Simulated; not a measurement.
# YF3 (Pnma):V_F (site 2), thermodynamic levels from a 32-atom cell

Aim: at which Fermi levels does V_F (site 2) in YF3 (Pnma) change its charge? The model is a cell of 32 host atoms with 1 F taken out.

Calculated with an electronic-structure code; place-levels on PBEsol runs: charge-transition levels and formation energies with image-charge correction and potential alignment at the atomic sites; PAW set soft_1.

## 1. Starting point

The cell holds 31 atoms: 8 Y and 23 F. Its edges and angles: a = 8.116 Å, b = 7.692 Å, c = 9.320 Å, α = 56.0°, β = 51.8°, γ = 72.2°. It derives from YF3 (space group Pnma). Nearest the centre at fractional (0.362, 0.260, 0.575): Y5 at 2.28 Å, Y2 at 2.28 Å, Y3 at 2.30 Å, F24 at 2.50 Å, F30 at 2.56 Å, F18 at 2.57 Å, F13 at 2.58 Å, F14 at 2.58 Å.

Coordinates:

```xyz
31
Lattice="0.0000 6.8393 4.3693 6.3308 0.0000 4.3693 6.3308 6.8393 0.0000" Properties=species:S:1:pos:R:3 pbc="T T T"
Y    10.3250    5.1295    4.1013
Y     3.9942    5.1295    4.1013
Y     5.5020    8.5492    1.9167
Y     5.5020    8.5492    6.2860
Y     7.1596    5.1295    2.4525
Y     7.1596    5.1295    6.8218
Y     8.6674    8.5492    4.6372
Y     2.3366    8.5492    4.6372
F     1.0449    2.9878    1.6515
F     7.3758    9.8272    6.0207
F     8.4513    3.8515    3.8361
F     2.1205    3.8515    3.8361
F    10.5412    7.2712    4.9024
F     4.2103    7.2712    4.9024
F     5.2859    6.4075    7.0871
F     3.3117    1.7098    2.5755
F     9.6425    8.5492    6.9447
F     6.1846    5.1295    4.7601
F     6.1846   11.9688    4.7601
F     6.4771    1.7098    3.9784
F     6.4771    8.5492    3.9784
F     3.0191    5.1295    1.7938
F     9.3500   11.9688    6.1631
F     7.3758    7.2712    1.6515
F     7.3758    7.2712    6.0207
F     8.4513    6.4075    3.8361
F     2.1205    6.4075    3.8361
F    10.5412    9.8272    4.9024
F     4.2103    9.8272    4.9024
F     5.2859    3.8515    2.7178
F    11.6167   10.6908    7.0871
```

Screening for the image-charge correction: ε∞ = (2.82, 2.74, 2.68), ε0 = (10.04, 9.92, 15.72), from a response run on this crystal (DFPT, PBEsol) at that run's own cell.

The cell's shortest repeat is 7.7 Å.

## 2. Charge states

Levels follow from differences of total energies between charge states, each relaxed by itself.

The atoms start from small random displacements. Forces are taken at one point at (¼, ¼, ¼). The cell holds 1 electron more than the neutral one, with a uniform background that keeps it neutral on the whole.

The sampling was tested on the host first: at the k-points planned (1x1x1 shifted 0.25 0.25 0.25) its energy lies 0.001 eV an atom from the dense-mesh value, under the bound of 0.02 eV set for this test; that bounds the host's error, not the defect's.

One of the inputs; charge, spin and start change from state to state.

File qm1.relax/input.yaml:

```yaml
crystal:
  lattice:
    - [0.0, 6.83932998, 4.36925667]
    - [6.33081894, 0.0, 4.36925667]
    - [6.33081894, 6.83932998, 0.0]
  atoms:
    - { symbol: "Y", position: [0.0288841, 0.90979782, 0.7211159] }
    - { symbol: "Y", position: [0.5288841, 0.40979782, 0.2211159] }
    - { symbol: "Y", position: [0.40979782, 0.0288841, 0.84020218] }
    - { symbol: "Y", position: [0.90979782, 0.5288841, 0.34020218] }
    - { symbol: "Y", position: [0.09020218, 0.4711159, 0.65979782] }
    - { symbol: "Y", position: [0.59020218, 0.9711159, 0.15979782] }
    - { symbol: "Y", position: [0.4711159, 0.59020218, 0.7788841] }
    - { symbol: "Y", position: [0.9711159, 0.09020218, 0.2788841] }
    - { symbol: F, position: [0.32488791, 0.05308451, 0.11197118] }
    - { symbol: F, position: [0.82488791, 0.55308451, 0.61197118] }
    - { symbol: F, position: [0.05308451, 0.82488791, 0.51005639] }
    - { symbol: F, position: [0.55308451, 0.32488791, 0.01005639] }
    - { symbol: F, position: [0.26005639, 0.86197118, 0.80308451] }
    - { symbol: F, position: [0.76005639, 0.36197118, 0.30308451] }
    - { symbol: F, position: [0.36197118, 0.26005639, 0.57488791] }
    - { symbol: F, position: [0.86197118, 0.76005639, 0.07488791] }
    - { symbol: F, position: [0.15817318, 0.43127629, 0.09182682] }
    - { symbol: F, position: [0.65817318, 0.93127629, 0.59182682] }
    - { symbol: F, position: [0.43127629, 0.65817318, 0.31872371] }
    - { symbol: F, position: [0.93127629, 0.15817318, 0.81872371] }
    - { symbol: F, position: [0.06872371, 0.84182682, 0.18127629] }
    - { symbol: F, position: [0.56872371, 0.34182682, 0.68127629] }
    - { symbol: F, position: [0.34182682, 0.06872371, 0.40817318] }
    - { symbol: F, position: [0.84182682, 0.56872371, 0.90817318] }
    - { symbol: F, position: [0.13802882, 0.23994361, 0.92511209] }
    - { symbol: F, position: [0.63802882, 0.73994361, 0.42511209] }
    - { symbol: F, position: [0.23994361, 0.63802882, 0.69691549] }
    - { symbol: F, position: [0.73994361, 0.13802882, 0.19691549] }
    - { symbol: F, position: [0.44691549, 0.67511209, 0.98994361] }
    - { symbol: F, position: [0.94691549, 0.17511209, 0.48994361] }
    - { symbol: F, position: [0.17511209, 0.44691549, 0.38802882] }
    - { symbol: F, position: [0.67511209, 0.94691549, 0.88802882] }
  supercell: [1, 1, 1]
  defects: [{ vacancy: 14 }]
total_charge: -1
basis:
  ecutwfc: 420
  xc_grid: 2
hamiltonian:
  xc: pbesol
  pseudopotentials: { kind: paw, paw: { folder: soft_1 }, xc_functional: pbe }
kpoints:
  mp_grid: { grid: [1, 1, 1], shift: [0.25, 0.25, 0.25] }
scf:
  occupations: { method: fixed }
  max_iter: 60
output:
  forces: true
  charged_corrections: { epsilon: [2.82, 2.74, 2.68], static_epsilon: [10.04, 9.92, 15.72] }
relax:
  f_tol: 0.03
  max_steps: 80
  random_displacement: { seed: 9425 }
checkpoint:
  write: "../qm1.relax.run"
  compress: false
  write_wavefunctions: true
  write_every: 100000
```

Started as:

```bash
dft run input.yaml --threads 4 --pin off --max-ram 15073MiB --backend cpu --events-out ev --progress --plain --runs-dir out
```

Defect states can disperse in a cell of this size, so the energy is taken again at a 2×2×2 shifted mesh, on the relaxed structure.

The run of this state that the levels use, under PBEsol:

File qm1.point/input.yaml:

```yaml
crystal:
  checkpoint: "../qm1.relax.run"
  host: checkpoint
total_charge: -1
basis:
  ecutwfc: 420
  xc_grid: 2
hamiltonian:
  xc: pbesol
  pseudopotentials: { kind: paw, paw: { folder: soft_1 }, xc_functional: pbe }
kpoints:
  mp_grid: { grid: [2, 2, 2], shift: [0.5, 0.5, 0.5] }
scf:
  occupations: { method: fermi_dirac, width: 0.01 }
  max_iter: 60
output:
  forces: true
  eigenvalues: true
  charged_corrections:
    epsilon: [2.82, 2.74, 2.68]
    static_epsilon: [10.04, 9.92, 15.72]
    defect_position: [0.361971, 0.260056, 0.574888]
  eigenstates: { localisation: true }
  populations: true
  band_densities: [{ bands: [v1, v1] }, { bands: [c1, c1] }]
  write_density: true
  write_potential: true
  volumetric_format: npy
checkpoint:
  read: "../qm1.relax.run"
  write: "../qm1.point.run"
  compress: false
  write_wavefunctions: false
  write_every: 100000
```

Relaxations under PBEsol at one point at (¼, ¼, ¼); times on 4 threads of Arm Neoverse V1, shared host:

```
charge  moment (μB)  occupations    outcome  steps  largest displacement against the far atoms (Å)  time
    −1            0        fixed  converged      6                                            0.12  13 s
     0            1        fixed  converged      5                                            0.07  24 s
    +1            0        fixed  converged      4                                            0.33  11 s
```

Single points under PBEsol at a 2×2×2 shifted mesh; times on 4 threads of Arm Neoverse V1, shared host:

```
charge  moment (μB)  occupations    outcome  time
    −1            0  fermi-dirac  converged  13 s
     0            1  fermi-dirac  converged  29 s
    +1            0  fermi-dirac  converged  12 s
```

Distances (Å) from the ideal centre to the nearest atoms after relaxation with PBEsol:

```
charge  moment (μB)      1.      2.      3.      4.      5.      6.
    −1            0  Y 2.17  Y 2.17  Y 2.22  F 2.52  F 2.58  F 2.60
     0            1  Y 2.27  Y 2.29  Y 2.30  F 2.42  F 2.52  F 2.53
    +1            0  F 2.17  F 2.36  Y 2.38  F 2.39  F 2.40  Y 2.41
```

## 3. Levels against the band edges, PBEsol, a 2×2×2 shifted mesh

A charged cell interacts with its images and the background, and its potential has another zero than the host's. place-levels removes the first by a point-charge model, screened by the static dielectric constant since the ions have relaxed around the charge, and the second by comparing potentials at atoms far from the defect.

The host is a run of the defect-free crystal in the same cutoffs, grids and k-points, so that basis and sampling errors cancel in part in the differences. Its band edges come from a run of the primitive cell that searches the zone for them. Chemical potentials are energies per atom of F (F2 molecule), run with the same functional and cutoff.

File levels.point.yaml:

```yaml
host:
  run: host.point.run
  levels_from: { run: edges.point.run }
states: [qm1.point.run, q0_M1.point.run, qp1.point.run]
geometry_from:
  qm1.point.run: qm1.relax.run
  q0_M1.point.run: q0_M1.relax.run
  qp1.point.run: qp1.relax.run
  host.point.run: host.relax.run
chemical_potentials:
  F:
    energy: -797.650638
    dataset: "<sha256 of the dataset>"
epsilon: [2.82, 2.74, 2.68]
static_epsilon: [10.04, 9.92, 15.72]
vertical:
  - { from: qm1.point.run, to: qm1.point_neutral.run }
  - { from: qp1.point.run, to: qp1.point_neutral.run }
```

Started as:

```bash
dft place-levels levels.point.yaml -- --threads 4 --pin off --max-ram 15073MiB
```

Numbers of over 12 decimals in the logs are rounded to 6 here.

Output:

```text
[... repeated set-up lines and file paths are left out, and long positions are rounded to six places ...]
(+1/0) 5.783 eV above the valence edge, 2.102 eV under the conduction edge
(0/-1) 6.599 eV above the valence edge, 1.287 eV under the conduction edge
formation energy of charge +1: +0.641 eV with the Fermi level at the valence edge
formation energy of charge 0: +6.424 eV with the Fermi level at the valence edge
formation energy of charge -1: +13.023 eV with the Fermi level at the valence edge
vertical -1 to 0: no energy, since no alignment is typed
  the change from vertical[0].from (qm1.point.run) to vertical[0].to (qm1.point_neutral.run): by its potential at epsilon [2.82, 2.74, 2.68] it stands at 0.354 0.276 0.611, with an rms radius of about 1.7 Å (0.9 1.0 1.0 Å across the planes of the cell's [...]
vertical +1 to 0: no energy, since no alignment is typed
  the change from vertical[1].from (qp1.point.run) to vertical[1].to (qp1.point_neutral.run): by its potential at epsilon [2.82, 2.74, 2.68] it stands at 0.375 0.282 0.581, with an rms radius of about 1.8 Å (0.9 1.0 1.2 Å across the planes of the cell's [...]
  edges by pbesol of host.levels_from (edges.point.run), its mesh sampled to repeats of 26.22 Å (the valence edge +0.018 eV and the conduction edge -0.067 eV from those of the host's own run), gap 7.886 eV; the host is sampled to repeats of 15.38 Å
  the defect's cells are sampled to repeats of 15.38 Å, like sampling
  charge +1: -48844.6389 eV with its correction of -0.032 eV, at epsilon [10.04, 9.92, 15.72], aligned at sites: -0.2783 eV, mean over 16 atomic sites at or beyond 3.85 Å from the defect at [0.3620, 0.2601, 0.5749], with +0.038345 for the charge's moments and [...]
  charge 0: +0.000 eV for its dipole among its images, +0.000 omitted
  charge -1: -48821.1165 eV with its correction of +0.420 eV, at epsilon [10.04, 9.92, 15.72], aligned at sites: -0.1743 eV, mean over 16 atomic sites at or beyond 3.85 Å from the defect at [0.3620, 0.2601, 0.5749], with -0.025228 for the charge's moments and [...]
  of states[2] (qp1.point.run): it parts from the run at its places by a charge that spreads by about 1.2 Å along one vector (1.1 Å or more is wide), by its potential at epsilon [2.82, 2.74, 2.68], taken for that of held ions (one typed too small widens it), [...]
  of states[1] (q0_M1.point.run): its displacements don't fall off away from the defect: farther atoms stand 0.017 Å off the host's places. [...]
  of states[0] (qm1.point.run): its alignment with the host at atomic sites is doubtful: the mean over the far sites moves by -0.0604 eV from their farther parts to their nearer, more than 0.05 eV. [...]
  of vertical[0].from (qm1.point.run): its displacements don't fall off away from the defect: farther atoms stand 0.04 Å off the host's places. [...]
  of vertical[0].to (qm1.point_neutral.run): its displacements don't fall off away from the defect: farther atoms stand 0.04 Å off the host's places. [...]
  of vertical[1].from (qp1.point.run): its displacements don't fall off away from the defect: farther atoms stand 0.07 Å off the host's places. [...]
  of vertical[1].to (qp1.point_neutral.run): its displacements don't fall off away from the defect: farther atoms stand 0.07 Å off the host's places. [...]
```

Run time: 0.28 s. Hardware: 4 threads of Arm Neoverse V1, shared host.

Under PBEsol the gap is 7.89 eV, (+1/0) 5.78, (0/−1) 6.60 eV.

Levels between the charges placed, in eV above the valence top:

```
        gap (eV)  (+1/0)  (0/−1)
PBEsol      7.89    5.78    6.60
```

Corrections by state:

```
charge  moment (μB)  image terms and alignment (eV)  band filling (eV)                                 ε used  over the lowest of its charge, as the program ranks them, band filling apart (eV)
    +1          0.0                          -0.032                  -  principal values (9.92, 10.04, 15.72)                                                                              0.000
     0          1.0                           0.000                  -                                      -                                                                              0.000
    −1          0.0                           0.420                  -  principal values (9.92, 10.04, 15.72)                                                                              0.000
```

The charged structures listed were also run neutral, and place-levels reads from each pair, by the potential or the spins, how wide the charge is by which they differ; that can be the carrier of either run.

```
charge  rms radius (Å)  spread where it is widest against the cell (Å)  wide from (Å)  reading
    +1             1.8                                            1.19           1.10     wide
    −1             1.7                                            1.03           1.10   narrow
```

The neutral runs of these pairs need not share the spin of the lowest neutral state, and very wide values only mean spread over the cell.

From the program's caveats on the states, each cut to its opening words:

- charge +1: it parts from the run at its places by a charge that spreads by about 1.2 Å along one vector (1.1 Å or more is wide), by its potential at epsilon [2.82, 2.74, [...]
- charge +1: the far atoms show a dipole or second moment of the defect's charge, for which the correction takes or leaves out 0.711 eV: further moments aren't read, and [...]
- charge +1: its displacements don't fall off away from the defect: farther atoms stand 0.07 Å off the host's places
- charge 0 (1 μB): its displacements don't fall off away from the defect: farther atoms stand 0.017 Å off the host's places
- charge −1: its alignment with the host at atomic sites is doubtful: the mean over the far sites moves by -0.0604 eV from their farther parts to their nearer, more than [...]
- charge −1: the far atoms show a dipole or second moment of the defect's charge, for which the correction takes or leaves out 0.939 eV: further moments aren't read, and [...]
- charge −1: its displacements don't fall off away from the defect: farther atoms stand 0.04 Å off the host's places

The host's formation energy from the elements is -4.157 eV per atom; it sets how far the chemical potentials can move.

Limit set by the element alone; other compounds of these elements are not counted. Chemical potentials from the elements' reference states: F 0.00 eV, Y -16.63 eV. Formation energies (F-rich), with the Fermi level at the valence top and at the conduction bottom (gap 7.89 eV):

```
charge  at valence top (eV)  at conduction bottom (eV)  correction included (eV)
    +1                 0.64                       8.53                     -0.03
     0                 6.42                       6.42                      0.00
    −1                13.02                       5.14                      0.42
```

| Fermi level (eV) | lowest formation energy (eV) |
| --- | --- |
| 0.00 | 0.64 |
| 0.72 | 1.36 |
| 1.43 | 2.07 |
| 2.15 | 2.79 |
| 2.87 | 3.51 |
| 3.58 | 4.22 |
| 4.30 | 4.95 |
| 5.02 | 5.66 |
| 5.74 | 6.38 |
| 6.45 | 6.42 |
| 7.17 | 5.85 |
| 7.89 | 5.14 |

Limit set by the element alone; other compounds of these elements are not counted. Chemical potentials from the elements' reference states: Y 0.00 eV, F -5.54 eV. Formation energies (Y-rich), with the Fermi level at the valence top and at the conduction bottom (gap 7.89 eV):

```
charge  at valence top (eV)  at conduction bottom (eV)  correction included (eV)
    +1                -4.90                       2.98                     -0.03
     0                 0.88                       0.88                      0.00
    −1                 7.48                      -0.40                      0.42
```

| Fermi level (eV) | lowest formation energy (eV) |
| --- | --- |
| 0.00 | -4.90 |
| 0.72 | -4.18 |
| 1.43 | -3.47 |
| 2.15 | -2.75 |
| 2.87 | -2.04 |
| 3.58 | -1.32 |
| 4.30 | -0.60 |
| 5.02 | 0.12 |
| 5.74 | 0.84 |
| 6.45 | 0.88 |
| 7.17 | 0.31 |
| 7.89 | -0.40 |

## 4. The same at the relaxations' own k-points

The relaxations' own energies give the levels at their sampling, for comparison.

File levels.relax_mesh.yaml:

```yaml
host:
  run: host.relax.run
  levels_from: { run: edges.relax.run }
states: [qm1.relax.run, q0_M1.relax.run, qp1.relax.run]
chemical_potentials:
  F:
    energy: -797.650638
    dataset: "<sha256 of the dataset>"
```

Started as:

```bash
dft place-levels levels.relax_mesh.yaml -- --threads 4 --pin off --max-ram 15073MiB
```

Output:

```text
(+1/0) 5.734 eV above the valence edge, 2.151 eV under the conduction edge
(0/-1) 6.509 eV above the valence edge, 1.377 eV under the conduction edge
formation energy of charge +1: +0.649 eV with the Fermi level at the valence edge
formation energy of charge 0: +6.383 eV with the Fermi level at the valence edge
formation energy of charge -1: +12.892 eV with the Fermi level at the valence edge
  edges by pbesol of host.levels_from (edges.relax.run), its mesh sampled to repeats of 26.22 Å (the valence edge +0.073 eV and the conduction edge -0.154 eV from those of the host's own run), gap 7.886 eV; the host is sampled to repeats of 7.69 Å
[... the lines on each state left out ...]
```

Run time: 0.11 s. Hardware: 4 threads.

Levels between neighbouring charges, in eV above the valence top:

```
                        gap (eV)  (+1/0)  (0/−1)
one point at (¼, ¼, ¼)      7.89    5.73    6.51
  a 2×2×2 shifted mesh      7.89    5.78    6.60
```

Going from one point at (¼, ¼, ¼) to a 2×2×2 shifted mesh moves the levels that carry no band-filling term by up to 0.09 eV and formation energies against the elements by up to 0.13 eV.

## 5. place-levels, PBEsol, threads 1

The energy is taken again at a 2×2×2 shifted mesh, on the same structure.

qm1.s0/input.yaml, as its differences from qm1.point/input.yaml of step 2:

```diff
@@ -22,11 +22,4 @@
     defect_position: [0.361971, 0.260056, 0.574888]
-  eigenstates: { localisation: true }
-  populations: true
-  band_densities: [{ bands: [v1, v1] }, { bands: [c1, c1] }]
-  write_density: true
-  write_potential: true
-  volumetric_format: npy
 checkpoint:
-  read: "../qm1.relax.run"
-  write: "../qm1.point.run"
+  write: "../qm1.s0.run"
   compress: false
```

Elapsed: 51 s, on 1 thread; peak memory 0.74 GiB.

File levels.s0.yaml:

```yaml
host:
  run: host.s0.run
  levels_from: { run: edges.s0.run }
states: [qm1.s0.run, q0_M1.s0.run, qp1.s0.run]
geometry_from:
  qm1.s0.run: qm1.relax.run
  q0_M1.s0.run: q0_M1.relax.run
  qp1.s0.run: qp1.relax.run
  host.s0.run: host.relax.run
```

Started as:

```bash
dft place-levels levels.s0.yaml -- --threads 1 --pin off --max-ram 15073MiB
```

Output:

```text
(+1/0) 5.783 eV above the valence edge, 2.102 eV under the conduction edge
(0/-1) 6.599 eV above the valence edge, 1.287 eV under the conduction edge
  edges by pbesol of host.levels_from (edges.s0.run), its mesh sampled to repeats of 26.22 Å (the valence edge +0.018 eV and the conduction edge -0.067 eV from those of the host's own run), gap 7.886 eV; the host is sampled to repeats of 15.38 Å
[... the lines on each state left out ...]
```

Wall time 0.17 s (1 thread).

Under PBEsol the gap is 7.89 eV, (+1/0) 5.78, (0/−1) 6.60 eV.

## 6. place-levels, PBEsol, threads 2

qm1.s1/input.yaml, as its differences from qm1.s0/input.yaml of step 5:

```diff
@@ -23,3 +23,3 @@
 checkpoint:
-  write: "../qm1.s0.run"
+  write: "../qm1.s1.run"
   compress: false
```

Elapsed: 26 s, on 2 threads; peak memory 0.92 GiB; 51 s of CPU time.

File levels.s1.yaml:

```yaml
host:
  run: host.s1.run
  levels_from: { run: edges.s1.run }
states: [qm1.s1.run, q0_M1.s1.run, qp1.s1.run]
geometry_from:
  qm1.s1.run: qm1.relax.run
  q0_M1.s1.run: q0_M1.relax.run
  qp1.s1.run: qp1.relax.run
  host.s1.run: host.relax.run
```

Started as:

```bash
dft place-levels levels.s1.yaml -- --threads 2 --pin off --max-ram 15073MiB
```

Output:

```text
(+1/0) 5.783 eV above the valence edge, 2.102 eV under the conduction edge
(0/-1) 6.599 eV above the valence edge, 1.287 eV under the conduction edge
[...]
[... the lines on each state left out ...]
```

Wall time 0.18 s (2 threads).

Under PBEsol the gap is 7.89 eV, (+1/0) 5.78, (0/−1) 6.60 eV; the stage before (PBEsol) gave a gap of 7.89 eV and levels within 0.00 eV of these.

[end of part 1 of 2]

[Logs are printed without paths, hosts, clocks, repeated set-up lines and the standing remarks that a program may print on its own settings, such as how far it seeks lower states.]

[Hosts, paths, dates, database ids (printed as entryN), source tags and the programs' standing remarks are cut or masked in the printed files.]

[Where a table of states has a column of steps, it counts the stored structures, which are thinned; the runs took as many ionic steps or more.]

[A defect's name tells the site on which it was built; relaxed atoms can leave that site.]

[For some hosts the program warned that the k-mesh of the response run may be too coarse for force constants and the static dielectric constant; such warnings are not shown here.]
